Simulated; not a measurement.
# Mg_i (void) (0) in a 72-atom cell of GaN (P6_3mc), part 2 of 2

Aim: the structure, spin and electronic states of Mg_i (void) in GaN (P6_3mc) with charge 0. The model is a cell of 72 host atoms with 1 Mg put in.

Plane-wave PAW DFT, r2SCAN; relaxation and single points of a defect supercell.

So far: The structure; Relaxing the atoms, r2SCAN.

**2. Relaxing the atoms, r2SCAN (continued)**

Level of this step: plane-wave PAW DFT, r2SCAN; relaxation of all atoms of a defect supercell; PAW set soft_1.

Relaxation path:

| step | energy less that of the first step (eV) | largest force component (eV/Å) |
| --- | --- | --- |
| 1 | 0.0000 | 6.8567 |
| 2 | -3.8722 | 2.5145 |
| 3 | -4.8338 | 0.3059 |
| 4 | -4.8750 | 0.1065 |
| 5 | -4.7996 | 0.4744 |
| 6 | -4.8834 | 0.0393 |
| 7 | -4.8839 | 0.0221 |
| 8 | -4.8844 | 0.0535 |
| 9 | -4.8861 | 0.0727 |
| 10 | -4.8911 | 0.1683 |
| 11 | -4.9112 | 0.3894 |
| 12 | -4.6358 | 1.1504 |
| 13 | -4.9493 | 0.4590 |
| 14 | -4.9783 | 0.4742 |
| 15 | -5.0086 | 0.1990 |
| 16 | -5.0166 | 0.1264 |
| 17 | -5.0232 | 0.0532 |
| 18 | -5.0243 | 0.0273 |
| 19 | -5.0248 | 0.0190 |

Relaxation steps 5, 12 were tried and not accepted.

The atoms that moved most (Å, from the sites as typed, ahead of the random displacement, the mean shift of all atoms taken out):

| atom | dx | dy | dz | length |
| --- | --- | --- | --- | --- |
| Ga38 | -0.191 | -0.401 | -0.051 | 0.447 |
| N15 | -0.206 | -0.027 | -0.178 | 0.273 |
| Ga70 | -0.001 | 0.217 | -0.150 | 0.264 |
| Ga62 | 0.189 | -0.068 | -0.132 | 0.241 |
| Ga41 | -0.076 | 0.068 | 0.133 | 0.168 |
| N55 | 0.026 | 0.129 | -0.055 | 0.143 |
| Ga33 | 0.000 | -0.087 | 0.111 | 0.141 |
| N47 | 0.056 | -0.091 | 0.082 | 0.134 |

The largest force component ends at 0.0190 eV/Å, within the tolerance of 0.02 eV/Å. The energy fell by 5.02 eV, counted from the randomly displaced start.

Neighbours of Mg73 at the end:

| atom | distance (Å) |
| --- | --- |
| N36 | 2.029 |
| N68 | 2.072 |
| N60 | 2.103 |
| N47 | 2.237 |
| Ga70 | 2.335 |
| Ga38 | 2.352 |
| Ga62 | 2.370 |
| N39 | 2.395 |
| N71 | 2.443 |

**3. Single point**

Defect states can disperse in a cell of this size, so the energy is taken again at a 2×2×2 shifted mesh, on the relaxed structure. This run also reports how far each state near the gap is spread, and the spin density at the nuclei.

The sampling is now a 2×2×2 shifted mesh.

The input, q0_M2.point/input.yaml:

```yaml
crystal:
  checkpoint: "../q0_M2.relax.run"
  host: checkpoint
basis:
  ecutwfc: 500
  xc_grid: 2
hamiltonian:
  xc: r2scan
  pseudopotentials: { kind: paw, paw: { folder: soft_1 } }
kpoints:
  mp_grid: { grid: [2, 2, 2], shift: [0.5, 0.5, 0.5] }
magnetization:
  spin_polarized: true
  initial_magnetization: 2
  spin_locking: { lock_magnetization: hard }
scf:
  occupations: { method: fermi_dirac, width: 0.01 }
  max_iter: 80
output:
  forces: true
  eigenvalues: true
  charged_corrections:
    epsilon: [5.83, 5.83, 6.02]
    static_epsilon: [10.1, 10.1, 11.19]
    defect_position: [0.666667, 0.666667, 0.09375]
  eigenstates: { localisation: true }
  populations: true
  efg: {}
  band_densities: [{ bands: [v1, v1] }, { bands: [c1, c1] }]
  write_density: true
  write_potential: true
  volumetric_format: npy
checkpoint:
  read: "../q0_M2.relax.run"
  write: "../q0_M2.point.run"
  compress: false
  write_wavefunctions: false
  write_every: 100000
```

The run is started by

```console
$ dft run input.yaml --threads 4 --pin off --max-ram 15073MiB --backend cpu --events-out ev --progress --plain --runs-dir out
```

Numbers of over 12 decimals in the logs are rounded to 6 here.

Log:

```text
[...]
crystal.checkpoint: the structure is that of <dir>, a `relax` run, at its step 19: its result, under r2scan at a charge of 0 e; 73 atoms read, 0 with a starting moment; crystal.structure_sha256 for this input is
[...]
Crystal: 73 atoms, lattice volume = 818.845 Å³
Basis set: ecut = 500 eV, 20899 PW (Γ), exchange–correlation on 144×144×160 points (8 copies of the dense FFT grid, shifted against one another)
Bands: 403, of which v1, the nominal top of the filled ones, is band 329 counted from 1 (328 counted from 0)
Symmetry: 1 space group operations
[...]
k-points: 4 of 8 (time reversal used)
[...]
Stability of the state it starts from, as read at its close in the collinear treatment: not read, because the mixer in use, unlike msr1, does not test its closes by its own steps (another_mixer); its run was given moments
Starting moments: Σ|m| = 2 μB on 73 of 73 sites; this step starts from the density that it was given
[...]
SCF iter  11: F=-152269.213071 eV  HF=-152269.213071 eV  |F-HF|=1.72e-9  |Δ(HF+E_count)|=   8.00e-9  Δρ=6.64e-7 (↑6.58e-7 ↓6.64e-7)  dr2=7.54e-9  dr2_τ=7.01e-11  dr2_m=3.22e-10  M=2.000 μB ∫|m|=2.160 μB  ethr=6.68e-12  ⟨swp⟩=6.0  Hψ=16404  notcnv=0
SCF 1 converged in 11 iterations: F = -152269.213071 eV  dr2 = 7.54e-9
[...]
this state was not tested for a lower state beside it, because the mixer in use, unlike msr1, does not test its closes by its own steps (another_mixer; see scf.mixing.algorithm and scf.lower_state_search)
SCF converged after 11 iterations
Magnetization: 2.0000 μB (330.0000 up, 328.0000 down)
Absolute magnetization: 2.1124 μB (∫|ρ↑−ρ↓|, with the PAW one-centre terms)
[...]
Per-site moments (μB) at R_I (Å): [(0.00180344, 0.799228), (0.0014111, 0.798855), (0.014318, 0.799525), [... 70 left out ...]
Free energy (F): -152269.213071 eV
[...]
Internal energy: -152269.213071 eV  (E = F + TS)
E sigma→0 (E₀):  -152269.213071 eV
Fermi energy:    13.196531 (↑ 13.814329, ↓ 11.214776) eV
[...]
--- Forces (eV/Å), atoms counted from 1 ---
  atom   1  Ga    -0.00667205     0.01254932     0.00527194
  atom   2  Ga     0.01968650    -0.00065904     0.00791517
  [... 33 atoms left out ...]
  atom  36  N      0.04365368     0.03461635    -0.07375088
  [... 1 atom left out ...]
  atom  38  Ga     0.06135255    -0.08430745     0.03598548
  atom  39  N     -0.03108395     0.06749827     0.04679785
  [... 7 atoms left out ...]
  atom  47  N      0.06050564     0.03526351     0.02593394
  [... 12 atoms left out ...]
  atom  60  N     -0.03620654     0.02461957    -0.02084214
  [... 1 atom left out ...]
  atom  62  Ga    -0.02694494    -0.03350931    -0.02093214
  [... 5 atoms left out ...]
  atom  68  N      0.00835922    -0.04557409    -0.01085415
  [... 1 atom left out ...]
  atom  70  Ga    -0.02363618    -0.04560037     0.01140841
  atom  71  N      0.00780764     0.03453036    -0.01177086
  [... 1 atom left out ...]
  atom  73  Mg     0.01262175     0.02589763     0.00709220
  max |Σ_I F_I| component: 3.59e-3 eV/Å
--- PAW observables at the nuclei: V_zz in 10²¹ V/m², potentials from the cell's mean, atoms counted from 1 ---
  [... 70 lines on atoms farther from the defect left out ...]
  atom  36  N  V_zz =    -1.262182   η = 0.2415   by run symmetry: allowed
            electrostatic potential = -518.163280 V   contact ρ = 1413.622017 e/Å³   contact ρ_s (e/Å³): all electrons +1.663056, valence +1.688893
  [... 2 lines on atoms farther from the defect left out ...]
  atom  38  Ga V_zz =   -11.622624   η = 0.4044   by run symmetry: allowed
[...]
atom  39  N  V_zz =    +0.979159   η = 0.6617   by run symmetry: allowed
[...]
atom  47  N  V_zz =    +1.125844   η = 0.3047   by run symmetry: allowed
[...]
atom  60  N  V_zz =    +0.800845   η = 0.4782   by run symmetry: allowed
[...]
atom  62  Ga V_zz =   -10.929717   η = 0.5664   by run symmetry: allowed
[...]
atom  68  N  V_zz =    -0.866700   η = 0.8741   by run symmetry: allowed
[...]
atom  70  Ga V_zz =   -12.577637   η = 0.4155   by run symmetry: allowed
[...]
atom  71  N  V_zz =    +1.240615   η = 0.5379   by run symmetry: allowed
[...]
atom  73  Mg V_zz =    +0.769533   η = 0.3851   by run symmetry: allowed
[...]
--- Band table (eV; the first three rows and the last of 8) ---
[...]
[... further k-points left out ...]
--- Löwdin populations: 73 sites ---
  site symbol       q [e]    m [muB]
     0     Ga     12.1546     0.0101
     1     Ga     12.1553     0.0087
  [... 33 atoms left out ...]
    35      N      5.9222     0.0895
  [... 1 atom left out ...]
    37     Ga     12.4608     0.2746
    38      N      5.8633     0.1026
  [... 7 atoms left out ...]
    46      N      5.8866     0.0202
  [... 12 atoms left out ...]
    59      N      5.9112     0.0252
  [... 1 atom left out ...]
    61     Ga     12.2826     0.0333
  [... 5 atoms left out ...]
    67      N      5.9159     0.0253
  [... 1 atom left out ...]
    69     Ga     12.2873     0.0201
    70      N      5.8565     0.0249
  [... 1 atom left out ...]
    72     Mg      8.2734     0.0066
  spilling = 0.001894 (of n_electrons = 658.000000)
--- Band densities, each state counted as filled ---
  window                                       electrons  max residual (eV)  cut levels
  bands: [v1, v1]                    1.000000 + 1.000000             1.2e-4           0
  bands: [c1, c1]                    1.000000 + 1.000000             1.4e-4           0
```

Wall time 8.9 min (4 threads of Arm Neoverse V1, shared host); peak memory 8.1 GiB.

Reading the cycles: dr2 is the Hartree energy of the density residual (eV), the measure of convergence; HF is the Harris–Foulkes estimate of the energy, which meets the free energy F at convergence.

Under r2SCAN at a 2×2×2 shifted mesh the largest force component on this structure is 0.10 eV/Å.

States next to the filling edge at the first k-point, on the run's own zero (eigenstates.tsv). The participation number counts the atoms that a state is spread over, of 73; bands count from 0.

| spin | band | energy (eV) | occupation | participation | largest share on | share |
| --- | --- | --- | --- | --- | --- | --- |
| down | 322 | 9.052 | 1.00 | 40.4 | N3 | 0.05 |
| down | 323 | 9.066 | 1.00 | 40.2 | N48 | 0.05 |
| down | 324 | 9.104 | 1.00 | 45.2 | N64 | 0.04 |
| down | 325 | 9.133 | 1.00 | 44.2 | N48 | 0.04 |
| down | 326 | 9.355 | 1.00 | 46.1 | N7 | 0.03 |
| down | 327 | 9.397 | 1.00 | 44.5 | N8 | 0.04 |
| down | 328 | 13.432 | 0.00 | 61.7 | Ga38 | 0.04 |
| down | 329 | 14.017 | 0.00 | 30.9 | Ga38 | 0.11 |
| down | 330 | 14.269 | 0.00 | 59.8 | Ga57 | 0.03 |
| down | 331 | 14.443 | 0.00 | 61.2 | Ga38 | 0.03 |
| down | 332 | 14.491 | 0.00 | 64.7 | Ga70 | 0.03 |
| up | 324 | 9.057 | 1.00 | 44.8 | N64 | 0.04 |
| up | 325 | 9.090 | 1.00 | 43.3 | N16 | 0.04 |
| up | 326 | 9.308 | 1.00 | 46.0 | N19 | 0.03 |
| up | 327 | 9.355 | 1.00 | 43.6 | N8 | 0.04 |
| up | 328 | 12.869 | 1.00 | 13.0 | Ga38 | 0.20 |
| up | 329 | 13.550 | 1.00 | 61.1 | Ga38 | 0.04 |
| up | 330 | 14.191 | 0.00 | 59.6 | N12 | 0.03 |
| up | 331 | 14.318 | 0.00 | 58.4 | Ga38 | 0.03 |
| up | 332 | 14.394 | 0.00 | 61.1 | Ga70 | 0.04 |
| up | 333 | 14.542 | 0.00 | 62.2 | Ga62 | 0.03 |
| up | 334 | 14.691 | 0.00 | 61.5 | Ga33 | 0.03 |

Under r2SCAN at the first k-point of a 2×2×2 shifted mesh, the highest filled state is spin up, spread over 61 of 73 atoms, and the lowest empty one, 0.12 eV below it, is spin down, spread over 62 of 73 atoms.

Valence electrons by atom (Löwdin), nearest atoms first, with the excess over far atoms of the same element, which can also hold differences between inequivalent host sites (the log counts sites from 0):

| atom | distance from the centre (Å) | electrons | excess |
| --- | --- | --- | --- |
| Mg73 | 0.11 | 8.273 | - |
| N60 | 2.01 | 5.911 | 0.090 |
| N68 | 2.04 | 5.916 | 0.095 |
| N36 | 2.09 | 5.922 | 0.101 |
| Ga62 | 2.32 | 12.283 | 0.126 |
| N47 | 2.32 | 5.887 | 0.066 |
| Ga70 | 2.34 | 12.287 | 0.130 |
| N71 | 2.40 | 5.856 | 0.035 |

The largest moments in the atoms' spheres: N15 0.13, N39 0.09, N36 0.08, Ga38 0.05, N7 0.05, N4 0.04 μB.

Isotropic hyperfine couplings from the contact spin densities (Fermi contact term with core polarisation, no dipolar part), the largest:

| atom | isotope | distance from the centre (Å) | contact spin density (e/Å³) | A (MHz) |
| --- | --- | --- | --- | --- |
| Ga38 | 69Ga | 2.45 | 10.8 | 857.7 |
| Ga41 | 69Ga | 2.61 | 1.70 | 135.3 |
| Ga70 | 69Ga | 2.34 | 1.69 | 134.9 |
| Ga62 | 69Ga | 2.32 | 1.55 | 123.5 |
| Ga49 | 69Ga | 4.01 | 1.39 | 110.9 |
| Ga65 | 69Ga | 2.55 | 1.37 | 109.5 |
| Ga57 | 69Ga | 4.00 | 0.948 | 75.5 |
| Ga66 | 69Ga | 4.64 | 0.907 | 72.3 |
| Ga22 | 69Ga | 3.80 | 0.901 | 71.8 |
| Ga33 | 69Ga | 2.59 | 0.875 | 69.8 |

Spin density in the ac plane at fractional y = 0.667, through the centre, with atoms of Mg within 0.45 Å of it.

Values in units of 1e-2 e/Å³, 13 rows by 16 columns, each cell a mean:
```
0.2 0.0 0.0 0.0 0.1 0.1 0.1 0.1 0.0 0.0 0.0 0.0 0.0 0.0 0.1 0.3
0.1 0.1 0.0 0.0 0.1 0.1 0.1 0.1 0.0 0.0 0.0 0.0 0.0 0.0 0.1 0.2
0.2 0.2 0.1 0.1 0.1 0.1 0.1 0.1 0.1 0.1 0.1 0.1 0.1 0.1 0.2 0.2
0.1 0.0 0.0 0.0 0.1 0.1 0.1 0.0 0.0 0.0 0.1 0.1 0.0 0.0 0.0 0.1
0.1 0.1 0.1 0.0 0.0 0.1 0.0 0.0 0.0 0.0 0.1 0.1 0.0 0.0 0.0 0.1
0.1 0.1 0.1 0.1 0.1 0.1 0.1 0.1 0.1 0.1 0.2 0.2 0.1 0.1 0.2 0.2
0.1 0.1 0.0 0.0 0.1 0.1 0.1 0.0 0.0 0.1 0.1 0.1 0.0 0.0 0.1 0.1
0.1 0.0 0.0 0.0 0.0 0.1 0.0 0.0 0.0 0.0 0.1 0.1 0.0 0.0 0.0 0.1
0.2 0.1 0.1 0.1 0.1 0.1 0.2 0.5 0.7 0.5 0.3 0.2 0.2 0.1 0.2 0.2
0.2 0.1 0.0 0.0 0.1 0.2 0.3 1.0 1.6 1.0 0.5 0.3 0.2 0.1 0.1 0.2
0.1 0.0 0.0 0.0 0.0 0.1 0.0 0.0 0.1 0.1 0.1 0.1 0.0 0.0 0.0 0.1
0.2 0.1 0.0 0.0 0.1 0.1 0.1 0.0 0.0 0.0 0.0 0.0 0.1 0.0 0.1 0.2
0.4 0.2 0.1 0.1 0.1 0.2 0.2 0.1 0.1 0.1 0.0 0.1 0.1 0.1 0.3 0.5
```
Columns run along a (9.5 Å), rows up along c (10.4 Å). Atoms in or near the plane, at fractional coordinates: Mg at (0.66, 0.09).

Electrostatic potential energy in the ac plane at fractional y = 0.667, through the centre, with atoms of Mg within 0.45 Å of it. With pseudopotentials it is smooth inside the atoms' cores, unlike the true potential.

Values in eV, 13 rows by 16 columns, each cell a mean:
```
13 10  5  7 12 13 13 11 10 12 11 11 10  5  7 12
13 13 12 12 14 14 14 13 12 13 14 14 13 11 12 13
13 10  6  7 12 13 11  6  4 10 13 12  9  5  9 12
13 10  3  5 12 13 12  5  3 10 13 12  8  3  8 12
14 13 11 12 14 14 14 12 11 13 14 14 12 11 12 14
13 12  9 10 12 13 12  9  8 11 13 13 10  8 10 13
13  9  2  4 11 13 11  4  2 10 13 12  7  1  7 12
14 12  9 10 13 14 13 11 10 13 14 14 12 10 12 14
13 12 10 11 13 13 12 10 10 12 13 13 12 10 11 13
12  9  2  4 11 12 11  5  5 10 12 11  8  3  7 12
13 12  8  9 13 14 13 10  9  7  4  6  9  8 11 13
13 13 11 12 13 14 14 13 10  2  0  0  7 11 13 13
12  9  3  5 11 13 13 12 10  4  1  2  7  6  8 11
```
Columns run along a (9.5 Å; values clipped at the 3rd and 97th percentile), rows up along c (10.4 Å). Atoms in or near the plane, at fractional coordinates: Mg at (0.66, 0.09).

Valence density in the ac plane at fractional y = 0.667, through the centre, with atoms of Mg within 0.45 Å of it. It is the smooth field of the valence electrons, not physical close to the nuclei.

Ten steps, logarithmic in the rise over the least value, from '0' (0 e/Å³) to '9' (20 e/Å³), each cell a mean:
```
001232210001233210001232210
001222100001222210001222110
000111100000121100000111100
000011000000011000000011000
000111000000111100000111100
001122100001222100001222100
001232210001232210001232210
001232100001222100001222100
000122100000111100000121100
000111000000011000000011000
000111000000111100000111100
001222100001222100001222100
001232210001232210001232210
001222100001222100001222100
000111100000111100000111100
000011000000011000000011000
000111100000111100000111100
001222100001222100001122100
001232210001233210001232110
001222100001222211111232100
000121100000111137731121100
000111000000001169961111000
000111100000011148841111000
001222100000122112211122100
```
Columns run along a (9.5 Å), rows up along c (10.4 Å). Atoms in or near the plane, at fractional coordinates: Mg at (0.66, 0.09).

From the caveats of place-levels on the r2SCAN run of this state at a 2×2×2 shifted mesh, each cut to its opening words:

- charge 0 (2 μB): its displacements don't fall off away from the defect: farther atoms stand 0.033 Å off the host's places
- charge 0 (2 μB): its moments are held at its close (magnetization.spin_locking), by a field of 0.361 eV a Bohr magneton, and its energy and levels are of the state that this [...]
- charge 0 (2 μB): flagged: stability check not made

**4. Results**

```json
{
  "charge": "0",
  "total moment": "2.00 μB, locked in the input",
  "energy over the lowest state of this charge, uncorrected": "0.79 eV",
  "energy gained in the first finished relaxation of this state as set up": "5.02 eV, from the start as set up",
  "largest displacement from the places given at the start": "0.45 Å",
  "neighbours of Mg73": "N 2.03, N 2.07, N 2.10, N 2.24, Ga 2.33, Ga 2.35, Ga 2.37, N 2.39 Å",
  "highest filled state at the first k-point": "spin up, spread over 61 of 73 atoms",
  "lowest empty state at the first k-point": "0.12 eV below it, spin down, spread over 62 of 73 atoms"
}
```

**Reading.** At charge 0 the cell relaxes by 5.02 eV from its start (a figure that depends in part on that start) in its first finished relaxation; after the last one (r2SCAN) atoms stand up to 0.45 Å from the places given at the start; at the first k-point the highest filled state is spread over 61 of 73 atoms and the lowest empty one lies 0.12 eV below it. place-levels (r2SCAN) holds charge 0 at 0 μB (lowest) and 2 μB (0.79 eV over the lowest), and puts (+1/0) at 2.36 eV (with band filling) (no change of the lowest state) above the valence top, with a gap of 2.35 eV. Another run of this charge, with another spin or start, lies 0.79 eV lower under r2SCAN at a 2×2×2 shifted mesh, so this is not the ground state. The energy fell by 5.025 eV from the randomly displaced start; against the sites as typed, Ga38 ends farthest off, by 0.45 Å, once the mean shift is taken out. Under r2SCAN the spin or a carrier reads as spread out; as far as it is, those hyperfine couplings shrink as the cell grows and aren't those of a centre alone. Keep in mind: r2SCAN makes the gap too small and tends to spread out bound carriers.

[Logs are printed without paths, hosts, clocks, repeated set-up lines and the standing remarks that a program may print on its own settings, such as how far it seeks lower states.]

[Hosts, paths, dates, database ids (printed as entryN), source tags and the programs' standing remarks are cut or masked in the printed files.]

[A defect's name tells the site on which it was built; relaxed atoms can leave that site.]

[For some hosts the program warned that the k-mesh of the response run may be too coarse for force constants and the static dielectric constant; such warnings are not shown here.]
